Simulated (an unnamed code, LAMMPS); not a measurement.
## Amorphous 32Ga2O3-68GeO2 (mol %) (69 atoms): a reference run and its variants

Density of this cell: 3.95 g/cm³. The cell holds 69 atoms: 12 Ga, 13 Ge and 44 O. Its edges and angles: a = 10.144 Å, b = 10.144 Å, c = 10.144 Å, α = 90.0°, β = 90.0°, γ = 90.0°. 69 atoms (12 Fe, 13 Ge, 44 O) placed at random at 3.75 g/cm³, melted at 5000 K for 10 ps at fixed volume with the Morse and Coulomb pair potential with partial charges (Pedone, Malavasi, Menziani, Cormack and Segre, J. Phys. Chem. B 110, 11780 (2006)). Quenched from 5000 K to 300 K at 20 K/ps and fixed volume, held 5 ps, then minimised at fixed cell. Then Fe was replaced by Ga and the cell scaled by 1.006 (the potential has no terms for the new elements, so the cell is a start for a DFT relaxation).

Geometry: as in the input.

Reference run: Kohn-Sham DFT, PBE, PAW (set soft_2), plane waves (unnamed code), cutoff 420 eV, Γ point, fixed occupations.

- r.m.s. force component: 0.8866 eV/Å
- pressure: -0.2331 GPa
- gap (highest filled to lowest empty level): 1.218 eV
- SCF cycles: 9
- time: 19 s on 4 threads of Arm Neoverse V1, shared host

**Question.** The same geometry is run again with each of these changes. How far do the results move, and how long does each run take?
- functional HSE06
- functional r2SCAN (500 eV)
- functional LDA
- functional PBE0
- functional PBEsol
- functional B3LYP

Differences are against the plane-wave reference (Kohn-Sham DFT, PBE, PAW (set soft_2), plane waves), whose r.m.s. force component is 0.887 eV/Å. Times are for 4 threads of Arm Neoverse V1, shared host. The reference's time includes grids, which some other runs skip.

```
                       run  Δ force, r.m.s. (meV/Å)  share of r.m.s. force (%)  Δ pressure (GPa)  Δ gap (eV)  cycles     time  host memory (GiB)
                 reference                        -                          -                 -           -       9     19 s                1.4
          functional HSE06                      191                       21.6             -5.98        1.68      22  5.2 min                3.3
functional r2SCAN (500 eV)                      150                       16.9             -5.83       0.538       9     45 s                2.8
            functional LDA                      192                       21.7             -8.08     -0.0994      10     18 s                1.3
           functional PBE0                      191                       21.5             -6.08        2.43      22  5.3 min                3.3
         functional PBEsol                     88.8                       10.0             -4.00     -0.0439      10     19 s                1.4
          functional B3LYP                      139                       15.7             -3.00        1.92      18  4.4 min                3.3
```

Among the changes of functional, dispersion, potentials or spin set against this reference, functional LDA moves the forces most, by 192 meV/Å r.m.s. (22 %). The gap changes by +1.68 eV with HSE06. 

[Logs are printed without paths, hosts, clocks, repeated set-up lines and the standing remarks that a program may print on its own settings, such as how far it seeks lower states.]

[Hosts, paths, dates, database ids (printed as entryN), source tags and the programs' standing remarks are cut or masked in the printed files.]
